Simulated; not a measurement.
## V_Cd in CdSe (P6_3mc), charge +1

Wanted: the geometry of V_Cd at charge +1 in CdSe (P6_3mc), and the states that it brings. We take a cell of 72 host atoms with 1 Cd taken out.

Program: an electronic-structure code. Level of theory: plane-wave PAW DFT, r2SCAN; relaxation and single points of a defect supercell at fixed charge in a uniform background. Results are calculated unless marked as measured.

## (1) Set-up

The cell holds 71 atoms: 35 Cd and 36 Se. Cell: a = 13.023 Å, b = 13.023 Å, c = 14.159 Å, α = 90.0°, β = 90.0°, γ = 120.0°. It derives from CdSe (space group P6_3mc). Nearest the centre at fractional (0.444, 0.556, 0.500): Se12 at 2.66 Å, Se43 at 2.66 Å, Se36 at 2.66 Å, Se38 at 2.66 Å, Cd14 at 4.34 Å, Cd45 at 4.34 Å, Cd37 at 4.34 Å, Cd10 at 4.34 Å. The cell carries charge +1.

Known beforehand: the electronic dielectric constant, (8.02, 8.02, 8.09), and the static one, (11.43, 11.43, 12.09), computed on the host (DFPT, PBEsol, on the r2SCAN cell), and a cell off the functional's own equilibrium shifts the ionic part.

The cell's shortest repeat is 13.0 Å.

Spin is on, and the cell's moment is fixed at 3 μB.

## (2) Relaxing the atoms, r2SCAN

Each atom starts 0.05 Å or so off its site in a random direction: a symmetric start keeps its symmetry, and would miss off-centre moves and Jahn–Teller distortions. Forces are taken at one point at (¼, ¼, ¼). The cell holds 1 electron fewer than the neutral one, with a uniform background that keeps it neutral on the whole. The moment is locked at 3 μB to get this spin state; other moments, where tried, are runs of their own.

Input file qp1_M3.relax/input.yaml:

```yaml
crystal:
  lattice:
    - [13.02269577, 0.0, 0.0]
    - [-6.51134789, 11.27798537, 0.0]
    - [0.0, 0.0, 14.15932736]
  atoms:
    - { symbol: Cd, position: [0.11111111, 0.22222222, 2.861e-05] }
    - { symbol: Cd, position: [0.22222222, 0.11111111, 0.25002861] }
    - { symbol: Se, position: [0.11111111, 0.22222222, 0.18797139] }
    - { symbol: Se, position: [0.22222222, 0.11111111, 0.43797139] }
    - { symbol: Cd, position: [0.11111111, 0.22222222, 0.50002861] }
    - { symbol: Cd, position: [0.22222222, 0.11111111, 0.75002861] }
    - { symbol: Se, position: [0.11111111, 0.22222222, 0.68797139] }
    - { symbol: Se, position: [0.22222222, 0.11111111, 0.93797139] }
    - { symbol: Cd, position: [0.11111111, 0.55555556, 2.861e-05] }
    - { symbol: Cd, position: [0.22222222, 0.44444444, 0.25002861] }
    - { symbol: Se, position: [0.11111111, 0.55555556, 0.18797139] }
    - { symbol: Se, position: [0.22222222, 0.44444444, 0.43797139] }
    - { symbol: Cd, position: [0.11111111, 0.55555556, 0.50002861] }
    - { symbol: Cd, position: [0.22222222, 0.44444444, 0.75002861] }
    - { symbol: Se, position: [0.11111111, 0.55555556, 0.68797139] }
    - { symbol: Se, position: [0.22222222, 0.44444444, 0.93797139] }
    - { symbol: Cd, position: [0.11111111, 0.88888889, 2.861e-05] }
    - { symbol: Cd, position: [0.22222222, 0.77777778, 0.25002861] }
    - { symbol: Se, position: [0.11111111, 0.88888889, 0.18797139] }
    - { symbol: Se, position: [0.22222222, 0.77777778, 0.43797139] }
    - { symbol: Cd, position: [0.11111111, 0.88888889, 0.50002861] }
    - { symbol: Cd, position: [0.22222222, 0.77777778, 0.75002861] }
    - { symbol: Se, position: [0.11111111, 0.88888889, 0.68797139] }
    - { symbol: Se, position: [0.22222222, 0.77777778, 0.93797139] }
    - { symbol: Cd, position: [0.44444444, 0.22222222, 2.861e-05] }
    - { symbol: Cd, position: [0.55555556, 0.11111111, 0.25002861] }
    - { symbol: Se, position: [0.44444444, 0.22222222, 0.18797139] }
    - { symbol: Se, position: [0.55555556, 0.11111111, 0.43797139] }
    - { symbol: Cd, position: [0.44444444, 0.22222222, 0.50002861] }
    - { symbol: Cd, position: [0.55555556, 0.11111111, 0.75002861] }
    - { symbol: Se, position: [0.44444444, 0.22222222, 0.68797139] }
    - { symbol: Se, position: [0.55555556, 0.11111111, 0.93797139] }
    - { symbol: Cd, position: [0.44444444, 0.55555556, 2.861e-05] }
    - { symbol: Cd, position: [0.55555556, 0.44444444, 0.25002861] }
    - { symbol: Se, position: [0.44444444, 0.55555556, 0.18797139] }
    - { symbol: Se, position: [0.55555556, 0.44444444, 0.43797139] }
    - { symbol: Cd, position: [0.55555556, 0.44444444, 0.75002861] }
    - { symbol: Se, position: [0.44444444, 0.55555556, 0.68797139] }
    - { symbol: Se, position: [0.55555556, 0.44444444, 0.93797139] }
    - { symbol: Cd, position: [0.44444444, 0.88888889, 2.861e-05] }
    - { symbol: Cd, position: [0.55555556, 0.77777778, 0.25002861] }
    - { symbol: Se, position: [0.44444444, 0.88888889, 0.18797139] }
    - { symbol: Se, position: [0.55555556, 0.77777778, 0.43797139] }
    - { symbol: Cd, position: [0.44444444, 0.88888889, 0.50002861] }
    - { symbol: Cd, position: [0.55555556, 0.77777778, 0.75002861] }
    - { symbol: Se, position: [0.44444444, 0.88888889, 0.68797139] }
    - { symbol: Se, position: [0.55555556, 0.77777778, 0.93797139] }
    - { symbol: Cd, position: [0.77777778, 0.22222222, 2.861e-05] }
    - { symbol: Cd, position: [0.88888889, 0.11111111, 0.25002861] }
    - { symbol: Se, position: [0.77777778, 0.22222222, 0.18797139] }
    - { symbol: Se, position: [0.88888889, 0.11111111, 0.43797139] }
    - { symbol: Cd, position: [0.77777778, 0.22222222, 0.50002861] }
    - { symbol: Cd, position: [0.88888889, 0.11111111, 0.75002861] }
    - { symbol: Se, position: [0.77777778, 0.22222222, 0.68797139] }
    - { symbol: Se, position: [0.88888889, 0.11111111, 0.93797139] }
    - { symbol: Cd, position: [0.77777778, 0.55555556, 2.861e-05] }
    - { symbol: Cd, position: [0.88888889, 0.44444444, 0.25002861] }
    - { symbol: Se, position: [0.77777778, 0.55555556, 0.18797139] }
    - { symbol: Se, position: [0.88888889, 0.44444444, 0.43797139] }
    - { symbol: Cd, position: [0.77777778, 0.55555556, 0.50002861] }
    - { symbol: Cd, position: [0.88888889, 0.44444444, 0.75002861] }
    - { symbol: Se, position: [0.77777778, 0.55555556, 0.68797139] }
    - { symbol: Se, position: [0.88888889, 0.44444444, 0.93797139] }
    - { symbol: Cd, position: [0.77777778, 0.88888889, 2.861e-05] }
    - { symbol: Cd, position: [0.88888889, 0.77777778, 0.25002861] }
    - { symbol: Se, position: [0.77777778, 0.88888889, 0.18797139] }
    - { symbol: Se, position: [0.88888889, 0.77777778, 0.43797139] }
    - { symbol: Cd, position: [0.77777778, 0.88888889, 0.50002861] }
    - { symbol: Cd, position: [0.88888889, 0.77777778, 0.75002861] }
    - { symbol: Se, position: [0.77777778, 0.88888889, 0.68797139] }
    - { symbol: Se, position: [0.88888889, 0.77777778, 0.93797139] }
  host:
    repeats: [3, 3, 2]
    atoms:
      - { symbol: Cd, position: [0.33333333, 0.66666667, 5.722e-05] }
      - { symbol: Cd, position: [0.66666667, 0.33333333, 0.50005722] }
      - { symbol: Se, position: [0.33333333, 0.66666667, 0.37594278] }
      - { symbol: Se, position: [0.66666667, 0.33333333, 0.87594278] }
total_charge: 1
basis:
  ecutwfc: 500
  xc_grid: 2
hamiltonian:
  xc: r2scan
  pseudopotentials: { kind: paw, paw: { folder: soft_1 } }
kpoints:
  mp_grid: { grid: [1, 1, 1], shift: [0.25, 0.25, 0.25] }
magnetization:
  spin_polarized: true
  initial_magnetization: 3
  spin_locking: { lock_magnetization: hard }
scf:
  occupations: { method: fixed }
  max_iter: 100
output:
  forces: true
  charged_corrections:
    epsilon: [8.02, 8.02, 8.09]
    static_epsilon: [11.43, 11.43, 12.09]
    defect_position: [0.444444, 0.555556, 0.500029]
relax:
  f_tol: 0.02
  max_steps: 80
  random_displacement: { amplitude: 0.05, seed: 163 }
checkpoint:
  write: "../qp1_M3.relax.run"
  compress: false
  write_wavefunctions: true
  write_every: 100000
```

Started as:

```
$ dft run input.yaml --threads 6 --pin off --max-ram 37683MiB --backend cuda --events-out ev --progress --plain --runs-dir out
```

Numbers of over 12 decimals in the logs are rounded to 6 here.

Log:

```text
[... repeated set-up lines and file paths are left out, and long positions are rounded to six places ...]
Warning: This run holds its total moment fixed (magnetization.spin_locking.lock_magnetization: hard) and mixes its density by anderson or broyden (scf.mixing.algorithm, typed or taken by auto). [...]
Engine: dft, x86_64-unknown-linux-gnu
Pseudopotentials: kind: paw
Pseudopotential: Cd, paw, valence charge 20, recommended cutoff 500 eV (meta_gga), soft_1/Cd.paw
Pseudopotential: Se, paw, valence charge 16, recommended cutoff 500 eV (meta_gga), soft_1/Se.paw
Functional definition: r2SCAN
  parameter k0 = 0.174
  parameter k1 = 0.065
  parameter a1 = 4.9479
  exchange = r2scan_x(k0 = k0, k1 = k1, a1 = a1)
  correlation = r2scan_c
device memory: the entry about to start is reckoned to put 17.8 GiB on a device that reports 57.4 GiB free
GPU FFT provider: cuFFT
GPU libraries: cuBLAS 13.8.2, cuFFT 12.4.0, cuSOLVER 12.3.4
Crystal: 71 atoms, lattice volume = 2079.577 Å³
Basis set: ecut = 500 eV, 52785 PW (Γ), exchange–correlation on 192×192×216 points (8 copies of the dense FFT grid, shifted against one another)
Bands: 767, of which v1, the nominal top of the filled ones, is band 638 counted from 1 (637 counted from 0)
Symmetry: 1 space group operations
k-points: 1
Non-local potential: Cd, projectors of the file, l = 0: 3, l = 1: 2, l = 2: 2, l = 3: 1
Non-local potential: Se, projectors of the file, l = 0: 2, l = 1: 2, l = 2: 3, l = 3: 1
PAW form: soft (Blöchl's): semilocal exchange-correlation on the pseudo side does not see the compensation charge
PAW frozen core: Cd, regenerated for the run's functional (the file was generated under x = pbe(κ = 0.804, μ = 0.219515), c = pbe(β = 0.066725))
PAW frozen core: Se, regenerated for the run's functional (the file was generated under x = pbe(κ = 0.804, μ = 0.219515), c = pbe(β = 0.066725))
PAW one-centre angular grid: Cd, 590 points (default); XC on 160 Gauss nodes
PAW one-centre angular grid: Se, 590 points (default); XC on 160 Gauss nodes
Initial density: superposition of atomic densities (chi_scale 0.1, normalization cell, long waves kept (reshape's long-wave potential 0.26 eV rms))
Starting moments: Σ|m| = 3 μB on 71 of 71 sites
Initial wavefunctions: pseudopotential atomic-orbital guess
GPU buffer pool allocated for 995328 grid points (all kernels)
GPU transforms: local potential and band sums: pruned to the plane-wave sphere, on 96×96×108
Functional: x = r2scan, c = r2scan; τ floored in thin density (d = 2e-4 eV/Å³)
SCF iter   1: F=—  HF=-486675.638626 eV  |F-HF|=—  |Δ(HF+E_count)|=         —  Δρ=2.73e-2 (↑2.63e-2 ↓2.73e-2)  dr2=6.08e1  dr2_τ=3.59e-2  dr2_m=4.22e-1  M=3.000 μB ∫|m|=3.079 μB  β_m=1.20  ethr=3.10e-3  ⟨swp⟩=5.0  Hψ=4192  notcnv=0  defer=250
preconditioner: auto → Resta (q_TF=auto, 2.515 Å⁻¹)  ε∞=3.4  [insulator: Δε(μ)=0.302 eV  Ē_g=13.188 eV  n_scr=562 (ndim 8)  ℏωp=20.5 eV  f_vac=0.179  ε∞_Penn≈3.4]
spin=Collinear: Resta preconditioning applied to the charge; magnetization (m = ρ↑ − ρ↓) channel mixes plain (no charge-response kernel on spin).
SCF iter   2: F=—  HF=-486663.537056 eV  |F-HF|=—  |Δ(HF+E_count)|=    1.21e1  Δρ=1.57e-2 (↑1.56e-2 ↓1.57e-2)  dr2=1.98e1  dr2_τ=1.75e-1  dr2_m=1.02e-2  M=3.000 μB ∫|m|=3.380 μB  β_m=1.20  ethr=3.10e-3  ⟨swp⟩=2.0  Hψ=2280  notcnv=0  defer=252  κ⁻¹=1.0e0(r=1)
SCF iter   3: F=—  HF=-486659.032732 eV  |F-HF|=—  |Δ(HF+E_count)|=    4.50e0  Δρ=6.56e-3 (↑6.56e-3 ↓5.99e-3)  dr2=1.99e0  dr2_τ=1.22e-2  dr2_m=3.21e-2  M=3.000 μB ∫|m|=3.482 μB  β_m=1.20  ethr=1.56e-3  ⟨swp⟩=2.5  Hψ=2100  notcnv=0  defer=254  κ⁻¹=2.8e-2(r=2)
SCF iter   4: F=—  HF=-486659.066087 eV  |F-HF|=—  |Δ(HF+E_count)|=   3.34e-2  Δρ=4.62e-3 (↑3.98e-3 ↓4.62e-3)  dr2=1.43e0  dr2_τ=5.29e-3  dr2_m=1.41e-2  M=3.000 μB ∫|m|=3.400 μB  β_m=1.20  ethr=1.56e-4  ⟨swp⟩=3.0  Hψ=2108  notcnv=0  defer=254  κ⁻¹=9.9e-3(r=3)
SCF iter   5: F=—  HF=-486659.039040 eV  |F-HF|=—  |Δ(HF+E_count)|=   2.70e-2  Δρ=2.90e-3 (↑2.90e-3 ↓2.80e-3)  dr2=5.41e-1  dr2_τ=2.82e-3  dr2_m=2.77e-3  M=3.000 μB ∫|m|=3.402 μB  β_m=1.20  ethr=1.12e-4  ⟨swp⟩=2.5  Hψ=1862  notcnv=0  defer=255  κ⁻¹=9.6e-3(r=4)
SCF iter   6: F=—  HF=-486659.094729 eV  |F-HF|=—  |Δ(HF+E_count)|=   5.57e-2  Δρ=2.00e-3 (↑1.06e-3 ↓2.00e-3)  dr2=3.94e-1  dr2_τ=1.25e-3  dr2_m=1.83e-2  M=3.000 μB ∫|m|=3.417 μB  β_m=1.20  ethr=4.24e-5  ⟨swp⟩=2.5  Hψ=2048  notcnv=0  defer=255  κ⁻¹=1.5e-3(r=5)
SCF iter   7: F=—  HF=-486659.091634 eV  |F-HF|=—  |Δ(HF+E_count)|=   3.09e-3  Δρ=1.22e-3 (↑5.43e-4 ↓1.22e-3)  dr2=1.67e-1  dr2_τ=4.02e-4  dr2_m=6.86e-3  M=3.000 μB ∫|m|=3.372 μB  β_m=1.20  ethr=3.09e-5  ⟨swp⟩=2.0  Hψ=2069  notcnv=0  defer=255  κ⁻¹=4.1e-4(r=6)
SCF iter   8: F=—  HF=-486659.100158 eV  |F-HF|=—  |Δ(HF+E_count)|=   8.52e-3  Δρ=5.96e-4 (↑3.93e-4 ↓5.96e-4)  dr2=4.19e-2  dr2_τ=1.42e-4  dr2_m=1.60e-3  M=3.000 μB ∫|m|=3.364 μB  β_m=1.20  ethr=1.31e-5  ⟨swp⟩=2.5  Hψ=2068  notcnv=0  defer=255  κ⁻¹=3.3e-4(r=7)
SCF iter   9: F=—  HF=-486659.111235 eV  |F-HF|=—  |Δ(HF+E_count)|=   1.11e-2  Δρ=5.30e-4 (↑2.85e-4 ↓5.30e-4)  dr2=2.78e-2  dr2_τ=7.89e-5  dr2_m=1.06e-3  M=3.000 μB ∫|m|=3.354 μB  β_m=1.20  ethr=3.28e-6  ⟨swp⟩=2.5  Hψ=2103  notcnv=0  defer=255  κ⁻¹=5.2e-5(r=8)
[...]
relax step   6: F+E_penalty+E_count = -486659.71356373 eV  Δ(F+E_penalty+E_count) = -2.344e-3 eV  max|allowed force component| = 1.626e-2 eV/Å  Δτ_max = 0.0498 Å  (15 SCF iters, accepted)
NSCF: frozen V_eff on 1 k-points
the band table was solved once a step of the walk had ended and its energy, with any forces and stress, was formed, with the checks that follow a solve (6140 applications of the Hamiltonian). They found nothing against the state; [...]
iter 1 solved again at ethr=4.65e-12 eV; its pass at ethr=3.10e-3 eV (dr2=5.93e-8 eV) is discarded
SCF iter   1: F=—  HF=-486659.713564 eV  |F-HF|=—  |Δ(HF+E_count)|=         —  Δρ=1.06e-6 (↑1.06e-6 ↓1.06e-6)  dr2=5.88e-8  dr2_τ=4.64e-10  dr2_m=1.26e-9  M=3.000 μB ∫|m|=3.342 μB  β_m=1.20  ethr=4.65e-12  ⟨swp⟩=2.0  Hψ=5537  notcnv=0
SCF iter   2: F=-486659.713564 eV  HF=-486659.713564 eV  |F-HF|=2.91e-8  |Δ(HF+E_count)|=   1.34e-8  Δρ=8.27e-7 (↑8.11e-7 ↓8.27e-7)  dr2=3.82e-8  dr2_τ=2.31e-10  dr2_m=1.33e-10  M=3.000 μB ∫|m|=3.342 μB  ethr=4.61e-12  ⟨swp⟩=3.0  Hψ=3777  notcnv=0
SCF 7 converged in 2 iterations: F = -486659.713564 eV  dr2 = 3.82e-8
NSCF: frozen V_eff on 1 k-points
the band table was solved once a step of the walk had ended and its energy, with any forces and stress, was formed, with the checks that follow a solve (4808 applications of the Hamiltonian). They found nothing against the state; [...]
SCF converged after 2 iterations
Stability not checked: this state was not tested for a lower state beside it, because the mixer in use, unlike msr1, does not test its closes by its own steps (another_mixer; see scf.mixing.algorithm and scf.lower_state_search)
Magnetization: 3.0000 μB (639.0000 up, 636.0000 down)
Absolute magnetization: 3.2956 μB (∫|ρ↑−ρ↓|, with the PAW one-centre terms)
Spin contamination: 0.0096 ħ² per cell (⟨S²⟩ above its minimum at these occupations)
Per-site moments (μB) at R_I (Å): [(0.00380133, 1.095881), (0.00208413, 1.095901), (0.044903, 1.097649), [... 68 left out ...]
Free energy (F): -486659.713564 eV
Harris-Foulkes:  -486659.713564 eV  (|F-HF|=2.91e-8)
Internal energy: -486659.713564 eV  (E = F + TS)
E sigma→0 (E₀):  -486659.713564 eV
Fermi energy:    6.165362 (↑ 6.165362, ↓ 6.124694) eV
--- Per-component energies (eV) ---
  E_band       = -33800.452298
  E_kinetic    = 19388.101667
  E_local      = -239698.332624  (includes V_loc(G=0)·N_el)
  E_nonlocal   = -8491.800292
  E_hartree    = 116430.782050
  E_xc         = -8089.167361
  E_vxc        = -11051.228606  (∫ρ·V_xc dr)
  E_paw        = -221376.412480  (= ΣΔE_a)
  E_vpaw       = -27502.853201  (= ΣTr[D̂ρ^β])
  E_aug_tail   = 0.000195  (compensation charges beyond the density's cutoff)
  E_vtau       = 694.093903  (kinetic-family band-sum trace: ∫τ·v_τ [+ j·A + Jᵃ·Aᵃ] dr)
  E_ewald      = -144739.586592
  E_core_change = -83.298126  (= ΣΔE_core)
  E_smearing   = -0.000000  (= −TS)
  E_closure    = -0.000000  (closes the sum)
  E_deformation_potential = 12.347108  (in the stress; not in F)
  Σ components = -486659.713564   (vs F -486659.713564, Δ=0.00e0)
--- Forces (eV/Å), atoms counted from 1 ---
  atom   1  Cd    -0.00216052    -0.00033369    -0.00043559
  atom   2  Cd     0.00044067    -0.00640433    -0.00357709
  [... 7 atoms left out ...]
  atom  10  Cd    -0.00275764    -0.00646787     0.00790782
  [... 1 atom left out ...]
  atom  12  Se    -0.00638008     0.01431162    -0.00581364
  [... 1 atom left out ...]
  atom  14  Cd     0.00147508    -0.00324792    -0.00113378
  [... 19 atoms left out ...]
  atom  34  Cd     0.00393149    -0.00328576     0.00332382
  [... 1 atom left out ...]
  atom  36  Se    -0.00412390     0.00363737    -0.00552637
  atom  37  Cd    -0.00473730    -0.00024094    -0.00400643
  atom  38  Se    -0.00289562     0.00451537    -0.00514845
  [... 2 atoms left out ...]
  atom  41  Cd     0.00125791     0.00271007     0.00765574
  [... 1 atom left out ...]
  atom  43  Se    -0.01216721    -0.00177350    -0.00470211
  [... 1 atom left out ...]
  atom  45  Cd     0.00242173    -0.00125982    -0.00007671
  [... 26 atoms left out ...]
  max |Σ_I F_I| component: 1.61e-2 eV/Å
--- Charged-cell corrections in eV (Makov–Payne, q = +1.000 e, ε = [11.430, 11.430, 12.090]) ---
  F (periodic)     = -486659.713564  (uncorrected; the corrections below are reported, never added to it)
  E_corr1          = +0.137775  (monopole, q²α_M/2ε̄L, of the cell on which ε is isotropic)
  F Makov-Payne    = -486659.575788  (F + E_corr1; no measured alignment; for a localised charge, not one spread in a band: unchecked)
  no potential alignment in this run, which stands beside a crystal: run the host's input off dft write-host-input, and read the two finished runs by dft place-levels (neither reads a slab, a wire or a sheet, whose cell leaves a vacuum)
--- Band table (eV) ---
  k-point 0 ↑: bands = ["-97.9799", "-97.9749", "-97.9682", "-97.9610", [... 759 left out ...] "14.8044", "14.8181", "14.8632", "14.8812"]
  k-point 0 ↓: bands = ["-97.9742", "-97.9629", "-97.9623", "-97.9564", [... 759 left out ...] "14.8278", "14.8430", "14.8901", "14.9026"]
--- Relaxed structure (6 steps of the walk, 6 accepted, 0 SCFs on fresh bases) ---
  F+E_penalty+E_count = -486659.71356373 eV   max|allowed force component| = 1.626e-2 eV/Å
  atoms:
    - { symbol: Cd, position: [0.111041, 0.224497, 0.000245] }
    - { symbol: Cd, position: [0.223658, 0.110869, 0.250077] }
    [... 7 atoms left out ...]
    - { symbol: Cd, position: [0.227518, 0.446387, 0.255162] }
    [... 1 atom left out ...]
    - { symbol: Se, position: [0.233806, 0.452475, 0.442478] }
    [... 1 atom left out ...]
    - { symbol: Cd, position: [0.225567, 0.445336, 0.745920] }
    [... 19 atoms left out ...]
    - { symbol: Cd, position: [0.556182, 0.444579, 0.254780] }
    [... 1 atom left out ...]
    - { symbol: Se, position: [0.553317, 0.447831, 0.441207] }
    - { symbol: Cd, position: [0.554290, 0.445148, 0.744877] }
    - { symbol: Se, position: [0.443320, 0.553660, 0.677091] }
    [... 2 atoms left out ...]
    - { symbol: Cd, position: [0.555007, 0.774587, 0.255885] }
    [... 1 atom left out ...]
    - { symbol: Se, position: [0.547535, 0.765119, 0.441929] }
    [... 1 atom left out ...]
    - { symbol: Cd, position: [0.552589, 0.772200, 0.744978] }
    [... 26 atoms left out ...]
```

It took 51 s on 1 × NVIDIA H100 80GB HBM3 with 6 threads of AMD EPYC 7R13 (Zen 3), shared host; peak memory 6.6 GiB.

Step by step:

| step | energy less that of the first step (eV) | largest force component (eV/Å) |
| --- | --- | --- |
| 1 | 0.0000 | 0.5183 |
| 2 | -0.4071 | 0.3337 |
| 3 | -0.5689 | 0.1770 |
| 4 | -0.6061 | 0.0478 |
| 5 | -0.6084 | 0.0468 |
| 6 | -0.6108 | 0.0163 |

The atoms that moved most (Å, from the sites as typed, ahead of the random displacement, the mean shift of all atoms taken out):

| atom | dx | dy | dz | length |
| --- | --- | --- | --- | --- |
| Se43 | -0.022 | -0.143 | 0.059 | 0.156 |
| Se38 | -0.002 | -0.022 | -0.151 | 0.152 |
| Se12 | 0.099 | 0.090 | 0.067 | 0.149 |
| Cd10 | 0.056 | 0.022 | 0.076 | 0.097 |
| Cd41 | 0.014 | -0.036 | 0.086 | 0.094 |
| Cd45 | -0.002 | -0.063 | -0.068 | 0.093 |
| Cd68 | -0.081 | -0.024 | -0.024 | 0.087 |
| Se36 | -0.051 | 0.038 | 0.049 | 0.080 |

The largest force component ends at 0.0163 eV/Å, within the tolerance of 0.02 eV/Å. The energy fell by 0.61 eV, counted from the randomly displaced start.

Neighbours of the ideal centre at the end:

| atom | distance (Å) |
| --- | --- |
| Se43 | 2.503 |
| Se38 | 2.507 |
| Se12 | 2.512 |
| Se36 | 2.581 |
| Cd45 | 4.243 |
| Cd10 | 4.243 |
| Cd41 | 4.249 |
| Cd37 | 4.265 |
| Cd14 | 4.268 |
| Cd5 | 4.279 |
| Cd68 | 4.281 |
| Cd34 | 4.286 |
| Cd44 | 4.296 |
| Cd29 | 4.297 |
| Cd60 | 4.301 |
| Cd13 | 4.309 |

[end of part 1 of 2]

[Logs are printed without paths, hosts, clocks, repeated set-up lines and the standing remarks that a program may print on its own settings, such as how far it seeks lower states.]

[Hosts, paths, dates, database ids (printed as entryN), source tags and the programs' standing remarks are cut or masked in the printed files.]

[A defect's name tells the site on which it was built; relaxed atoms can leave that site.]

[For some hosts the program warned that the k-mesh of the response run may be too coarse for force constants and the static dielectric constant; such warnings are not shown here.]
